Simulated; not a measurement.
**CaH2SO (model structure): second-harmonic generation and kin**

How strongly does CaH2SO (model structure) double the frequency of light? The structure is a model built here, which may or may not match a known phase.

Method: DFT, PBE, plane-wave PAW, default files, scalar-relativistic, independent-particle optical response without local fields.

**1. The starting structure**

The cell holds 5 atoms: 1 Ca, 1 S, 1 O and 2 H. Its edges and angles: a = 3.929 Å, b = 3.929 Å, c = 33.016 Å, α = 90.0°, β = 90.0°, γ = 120.0°. The O of the upper face replaced by S in a single layer of CaH2O2. Vacuum lies along c. The height across the vacuum is the one that the program set for its solve, not the one typed.

**2. Relaxation**

The structure was built or cut out here, so it is relaxed before any spectrum is computed.

This step: DFT, PBE, plane-wave PAW, default files, scalar-relativistic, relaxation.

input.yaml

```yaml
crystal:
  lattice:
    - [3.92947, 0.0, 0.0]
    - [-1.964735, 3.40302084, 0.0]
    - [0.0, 0.0, 20.208727]
  atoms:
    - { symbol: Ca, position: [0.66666667, 0.33333333, 0.5] }
    - { symbol: S, position: [0.0, 0.0, 0.56228636] }
    - { symbol: O, position: [0.33333333, 0.66666667, 0.43771364] }
    - { symbol: H, position: [0.0, 0.0, 0.61400983] }
    - { symbol: H, position: [0.33333333, 0.66666667, 0.38599017] }
  periodic: [true, true, false]
kpoints:
  mp_grid: { grid: [8, 8, 1] }
scf:
  occupations: { method: fermi_dirac, width: 0.05 }
hamiltonian:
  xc: pbe
  pseudopotentials: { kind: paw }
output:
  forces: true
  stress: true
relax:
  f_tol: 0.02
  max_steps: 50
  cell: {}
```

The run is started by

```sh
> dft run input.yaml --threads 4 --pin off --max-ram 8192MiB --backend cpu --events-out ev --progress --plain --runs-dir out
```

Numbers of over 12 decimals in the logs are rounded to 6 here.

The program printed:

```text
[...]
cell:  # Å, volume = 450.6290 Å³
    - [3.969924, 0.0, 0]
    - [-1.984962, 3.438055, 0]
    - [0, 0, 33.015974]
  atoms:
    - { symbol: Ca, position: [0.666667, 0.333333, 0.297643] }
    - { symbol: S, position: [-2.2204460513182665e-17, 8.881784194933297e-17, 0.343789] }
    - { symbol: O, position: [0.333333, 0.666667, 0.266859] }
    - { symbol: H, position: [-2.2204460513182634e-17, 8.881784194933303e-17, 0.384473] }
    - { symbol: H, position: [0.333333, 0.666667, 0.237459] }
[key lines of the parts left out:]
SCF converged after 8 iterations
Free energy (F): -3322.187288 eV
Fermi energy:    -3.075771 eV
P = ½ c Tr σ = -0.0106 N/m
```

It took 7.3 s on 4 threads of AMD EPYC 9R45, shared host; peak memory 0.65 GiB; 25 s of CPU time.

With the open boundary the program solves in a cell lengthened to 33.0 Å along the normal; volumes below are of that cell.

Relaxation path:

```csv
step,energy less that of the first step (eV),largest force component (eV/Å),volume (Å³)
1,0.0000,17.8103,441.49
2,-2.0463,6.1911,443.68
3,-2.4639,1.9696,445.61
4,-2.5125,0.4838,451.47
5,-2.5193,0.0985,450.81
6,-2.5199,0.0082,450.63
7*,-2.5226,0.0087,450.63
```

Relaxation steps marked * repeat the geometry before them on a plane-wave basis chosen anew for their cell, so energy and pressure can jump there.

Forces are held to the 6 operations that the run works with; a distortion that breaks them can't arise in this run.

```csv
cell as run,before,after,change
a (Å),3.929,3.970,+1.0 %
b (Å),3.929,3.970,+1.0 %
```

The atoms that moved most (Å, along periodic axes as changes of fractional coordinates times the final cell, across vacuum about the mean position):

```csv
atom,dx,dy,dz,length
H4,0.000,0.000,0.285,0.285
Ca1,0.000,0.000,-0.277,0.277
H5,0.000,0.000,0.040,0.040
O3,0.000,0.000,-0.035,0.035
S2,0.000,0.000,-0.013,0.013
```

Final coordinates:

```cif
data_structure
_symmetry_space_group_name_H-M 'P 1'
_symmetry_Int_Tables_number 1
_cell_length_a 3.9699
_cell_length_b 3.9699
_cell_length_c 33.0160
_cell_angle_alpha 90.000
_cell_angle_beta 90.000
_cell_angle_gamma 120.000
_cell_volume 450.63
loop_
_atom_site_label
_atom_site_type_symbol
_atom_site_fract_x
_atom_site_fract_y
_atom_site_fract_z
_atom_site_occupancy
Ca1 Ca 0.66667 0.33333 0.29764 1
S2 S 0.00000 0.00000 0.34379 1
O3 O 0.33333 0.66667 0.26686 1
H4 H 0.00000 0.00000 0.38447 1
H5 H 0.33333 0.66667 0.23746 1
```

The relaxation ends with a largest force component of 0.0087 eV/Å.

**3. Ground state and bands**

First the ground state: is it a metal or has it a gap?

This step: DFT, PBE, plane-wave PAW, default files, scalar-relativistic, ground state.

input.yaml

```yaml
crystal:
  lattice:
    - [3.969923911, 0.0, 0.0]
    - [-1.9849619555, 3.438054958, 0.0]
    - [0.0, 0.0, 33.0159741191]
  atoms:
    - { symbol: Ca, position: [0.6666666667, 0.3333333333, 0.2976429779] }
    - { symbol: S, position: [0.0, 0.0, 0.3437894056] }
    - { symbol: O, position: [0.3333333333, 0.6666666667, 0.2668588427] }
    - { symbol: H, position: [0.0, 0.0, 0.3844734574] }
    - { symbol: H, position: [0.3333333333, 0.6666666667, 0.2374587566] }
  periodic: [true, true, false]
kpoints:
  mp_grid: { grid: [8, 8, 1] }
  band_path:
    path:
      - [0.0, 0.0, 0.0]
      - [0.5, 0.0, 0.0]
      - [0.33333333, 0.33333333, 0.0]
      - [0.0, 0.0, 0.0]
    npoints: 20
scf:
  occupations: { method: fermi_dirac, width: 0.05 }
  n_extra_bands: 9
hamiltonian:
  xc: pbe
  pseudopotentials: { kind: paw }
output:
  forces: true
  stress: true
  populations: true
  write_bands: true
```

The program printed:

```text
[...]
Crystal: 5 atoms, lattice volume = 450.629 Å³
Basis set: ecut = 420 eV, 8883 PW (Γ), exchange–correlation on 54×54×450 points (8 copies of the dense FFT grid, shifted against one another)
Bands: 21, of which v1, the nominal top of the filled ones, is band 12 counted from 1 (11 counted from 0)
[...]
k-points: 10 of 64 (time reversal used)
[...]
SCF 1 converged in 8 iterations: F = -3322.187288 eV  dr2 = 3.67e-8
[...]
SCF converged after 8 iterations
Free energy (F): -3322.187288 eV
[...]
Fermi energy:    -3.076001 eV
[...]
```

The job ended after 4 s (4 threads; peak memory 0.83 GiB).

Read-outs, printed or worked out from the files:

* free energy: -3322.1873 eV
* Fermi energy: -3.076 eV
* gap by band count: 1.918 eV
* electrons: 24
* symmetry operations: 6
* gap on the k-mesh: 1.918 eV
* gap on the path: 1.918 eV
* least direct gap on the path: 1.918 eV

There is a gap, 1.92 eV on the path. The cell is left with forces up to 0.01 eV/Å after its relaxation.

**4. Spectrum**

With the density converged, the vertical transitions are summed over the zone.

This step: DFT, PBE, plane-wave PAW, default files, scalar-relativistic, independent-particle optical response without local fields.

input.yaml, the sections that differ from step 3:

```yaml
kpoints:
  mp_grid: { grid: [8, 8, 1] }
scf:
  occupations: { method: fixed }
output:
  optics:
    e_range: [0, 12]
    de: 0.05
    sigma: 0.1
    nscf_kmesh: { grid: [12, 12, 1] }
    bands: { spectra_wanted_up_to: 12 }
# crystal, hamiltonian: as in step 3
```

The program printed:

```text
[...]
Crystal: 5 atoms, lattice volume = 450.629 Å³
Basis set: ecut = 420 eV, 8883 PW (Γ)
Bands: 17, of which v1, the nominal top of the filled ones, is band 12 counted from 1 (11 counted from 0)
Symmetry: 6 space group operations
[...]
k-points: 10 of 64 (time reversal used)
[...]
SCF iter   1: F=—  HF=-3322.201537 eV  |F-HF|=—  |Δ(HF+E_count)|=         —  Δρ=1.26e-3  dr2=6.74e-2  ethr=1.77e-3  ⟨swp⟩=8.2  Hψ=1093  notcnv=0  defer=27
[...]
SCF iter  13: F=-3322.187426 eV  HF=-3322.187426 eV  |F-HF|=0.00e0  |Δ(HF+E_count)|=  1.41e-11  Δρ=1.34e-8  dr2=1.13e-12  ethr=1.00e-12  ⟨swp⟩=19.3  Hψ=1313  notcnv=0
SCF 1 converged in 13 iterations: F = -3322.187426 eV  dr2 = 1.13e-12
[...]
NSCF: frozen V_eff on 19 k-points
[...]
output.optics: what the bands over the 68 summed would add to eps1, eps2 and the energy-loss function is held between a lower and an upper bound (8 Lanczos steps). eps1, eps2 and their loss function (loss_summed_bands) are given on every row as the summed bands alone make them. Along an axis, on a row where the two bounds hold the loss function to about 1 % of the greater of itself and 0.5 % of |1/eps|, its cell (loss_completed) is given, with the completed eps1 and eps2 that it is formed of (a cell that is left empty reads nan in the table and null in the record). The two bounds hold it so along every axis on all 241 rows up to 12.000 eV. [rest of the remark cut]
SCF converged after 13 iterations
Free energy (F): -3322.187426 eV
[...]
Internal energy: -3322.187426 eV  (E = F + TS)
E sigma→0 (E₀):  -3322.187426 eV
Fermi energy:    -4.064543 eV
[...]
--- Band table (eV; the first three rows and the last of 10) ---
  k-point 0: bands = [... 8 lower, -6.5025, -6.5025, -4.0645, -4.0645, -2.1442 (-2.1442°), -0.8076, -0.3465, 0.0560, ... 1 higher]
  k-point 1: bands = [... 8 lower, -6.5077, -6.4891, -4.4185, -4.1391, -1.9201 (-1.9201°), -0.6056, -0.2194, 0.2324, ... 1 higher]
  k-point 2: bands = [... 8 lower, -6.5824, -6.4596, -5.0707, -4.3025, -1.3245 (-1.3245°), -0.0620, 0.0536, 0.7391, ... 1 higher]
  k-point 9: bands = [... 8 lower, -6.7943, -6.6407, -5.4829, -5.0127, 0.3290, 0.9473 (0.9473°), 1.0535 (1.0535°), 1.9089, ... 1 higher]
  ° read free of the cell's end (the report's vacuum.weakly_bound_levels)
```

Elapsed: 19 s, on 4 threads; peak memory 1.4 GiB; 70 s of CPU time.

Read-outs, printed or worked out from the files:

```
static polarisability along x                         : 1.096 Å
onset (0.5 % absorbance, or the direct gap if higher) : 4.162 eV
strongest absorbance peak                             : 11.09 eV
peak absorbance                                       : 10.61 %
least direct gap on the mesh                          : 1.920 eV
bands summed                                          : 68
spectra valid up to                                   : 16.63 eV
program's estimate of the k-sum error in Im epsilon   : 0.09 %
electrons in the f-sum                                : 14.42
```

Absorbance of the free sheet, E ∥ x or y against photon energy; read off at these points:

```csv
photon energy (eV),"absorbance of the free sheet, E ∥ x or y (%)"
1.500,0
1.750,0.00242
2.000,0.250
2.250,0.176
2.500,0.112
2.750,0.0806
3.000,0.0665
3.250,0.0762
3.500,0.0853
3.750,0.0958
4.000,0.190
4.250,0.843
4.500,4.23
4.750,3.54
5.000,3.60
5.250,4.04
5.500,5.54
5.550,5.57
5.750,4.96
6.000,3.68
6.250,4.88
6.500,5.16
6.750,4.28
7.000,6.35
7.250,7.87
7.300,8.35
7.500,6.42
7.750,4.68
8.000,5.68
8.100,6.03
8.250,5.66
8.500,5.36
8.750,7.73
9.000,9.95
9.150,10.4
9.250,9.90
9.500,6.94
9.750,6.07
10.000,5.94
10.250,5.06
10.500,4.93
10.750,5.70
11.000,9.28
11.100,10.6
11.250,10.1
11.500,7.54
11.750,4.87
12.000,5.03
```

The most distinct maxima of the absorbance of the free sheet, E ∥ x or y lie at 5.55, 7.30, 9.15 and 11.10 eV, the highest at 11.1 eV. 

**5. Second-order susceptibility**

The static χ(2) follows from first-order wave functions by the 2n+1 theorem, local fields included.

This step: DFT, PBE, plane-wave PAW, default files, scalar-relativistic, static second-order response by perturbation theory.

Changes to input.yaml since step 4:

```diff
@@ -19,8 +19,3 @@
   pseudopotentials: { kind: paw }
-output:
-  optics:
-    e_range: [0, 12]
-    de: 0.05
-    sigma: 0.1
-    nscf_kmesh: { grid: [12, 12, 1] }
-    bands: { spectra_wanted_up_to: 12 }
+dielectric:
+  raman: true
```

The program printed:

```text
[...]
Crystal: 5 atoms, lattice volume = 450.629 Å³
Basis set: ecut = 420 eV, 8883 PW (Γ), exchange–correlation on 54×54×450 points (8 copies of the dense FFT grid, shifted against one another)
Bands: 17, of which v1, the nominal top of the filled ones, is band 12 counted from 1 (11 counted from 0)
[...]
k-points: 21 of 64 (irreducible under 2 space group operations, time reversal used)
[...]
SCF 1 converged in 11 iterations: F = -3322.187288 eV  dr2 = 9.92e-11
[...]
DFPT response loops at Γ: preconditioner auto → none (the input reference at scf.mixing.eps_inf says where Resta's filter doesn't serve); β = 0.50; Broyden in place of MSR1
[...]
Bands: 13, of which v1, the nominal top of the filled ones, is band 12 counted from 1 (11 counted from 0)
k-points: 20 of 64 (irreducible under 2 space group operations, time reversal used)
[...]
SCF 1 converged in 7 iterations: F = -3322.186391 eV  dr2 = 2.78e-11
[...]
SCF converged after 11 iterations
Free energy (F): -3322.187288 eV
[...]
Fermi energy:    -4.064599 eV
[...]
ε∞ (high-frequency dielectric tensor):
[...]
α∞ (the layer's polarisability for a field applied outside it; Å, Gaussian; ε∞ is over the cell's 33.016 Å):
[...]
solved inside a basis spanned on kpoints, on 8×8×1 k-points: ε∞ is read to err by 2.1e-3, Z* by 1.1e-2 e (field_mesh: kpoints solves on kpoints); Z* is corrected for what the basis lacks
[...]
```

Elapsed: 97 s, on 4 threads; peak memory 2.1 GiB; 6 min of CPU time.

This step gave:

```
largest chi(2) component at low energy : 6.550 nm pm/V
```

Static second-order susceptibility; symmetry ties some of these components together, cell value times cell height. Chi2, by row:

```csv
component,χ(2) (nm·pm/V)
xxy,-6.55
xxz,4.48
yyy,6.55
yyz,4.48
zzz,0.74
```

**6. What came out**

```json
{
 "gap on the path": "1.92 eV",
 "least direct gap on the path": "1.92 eV",
 "static polarisability along x": "1.10 Å",
 "onset (0.5 % absorbance, or the direct gap if higher)": "4.16 eV",
 "strongest absorbance peak": "11.1 eV",
 "peak absorbance": "10.6 %",
 "largest chi(2) component at low energy (second-order susceptibility)": "6.55 nm pm/V"
}
```

What this shows: The largest component at low energy is 6.55 nm pm/V. In the base spectrum excitons and phonon-assisted transitions are missing, and so are local fields; PBE gaps are as a rule too small, which pulls the onset down and the polarisability up. In the base run ε includes the program's bounded estimate of what the bands above those summed add. In the base run the cell is 33.0 Å high, and the in-plane polarisability is (ε − 1) times that height over 4π; a run in another cell uses its own height.

[Logs are printed without paths, hosts, clocks, repeated set-up lines and the standing remarks that a program may print on its own settings, such as how far it seeks lower states.]

[Hosts, paths, dates, database ids (printed as entryN), source tags and the programs' standing remarks are cut or masked in the printed files.]
